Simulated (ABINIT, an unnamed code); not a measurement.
An input for ABINIT 10.8.3.22 (patched build) (AlN (P6_3mc)):

```
acell 3*1.0 Angstrom
rprim 
  3.113000000011 -0.000000000003 0.000000000000
  -1.556500000003 2.695937081992 0.000000000000
  0.000000000000 0.000000000000 4.981000000000
ntypat 2
znucl 13 7
natom 4
typat 1 1 2 2
xred 
  0.333333333333 0.666666666667 0.000000000000
  0.666666666667 0.333333333333 0.500000000000
  0.333333333333 0.666666666667 0.380000000000
  0.666666666667 0.333333333333 0.880000000000
pp_dirpath "pseudos"
pseudos "Al.upf, N.upf"
ecut 36
ngkpt 6 6 4
nshiftk 1
shiftk 0 0 0
kptopt 1
chksymbreak 0
nband 14
occopt 1
tolvrs 1e-10
nstep 60
prtwf 0
optforces 0
optstress 0
indata_prefix "in"
outdata_prefix "out"
tmpdata_prefix "tmp"
```

The database entry behind the starting cell differs from later determinations by our own check (inner coordinate u about 0.002 short), so it need not match the best structure at ambient conditions.

```sh
abinit run.abi > log
```

Q: Estimate wall time and host memory on 1 MPI rank of Arm Neoverse V2, shared host.

It took 19 s; on shared hardware allow 9.6 s to 38 s. Peak host memory was 0.07 GiB.

[Paths, hosts, dates, memory and timing lines, banners, echoed tables and standing remarks are left out of the program output.]

[Logs are printed without paths, hosts, clocks, repeated set-up lines and the standing remarks that a program may print on its own settings, such as how far it seeks lower states.]

[Runs of the session that timed out or met a known fault of the program may be left out.]

[Hosts, paths, dates, database ids (printed as entryN), source tags and the programs' standing remarks are cut or masked in the printed files.]

[G0W0 gaps are taken among the corrected bands and points alone; a level outside them can change the order at an edge.]

[Where the unnamed code stands beside ABINIT at settings called matched, ABINIT's density can come from a denser mesh and the files from another edition; pairs whose starting gaps differed by over 0.03 eV were left out, so agreement reads better than it is.]
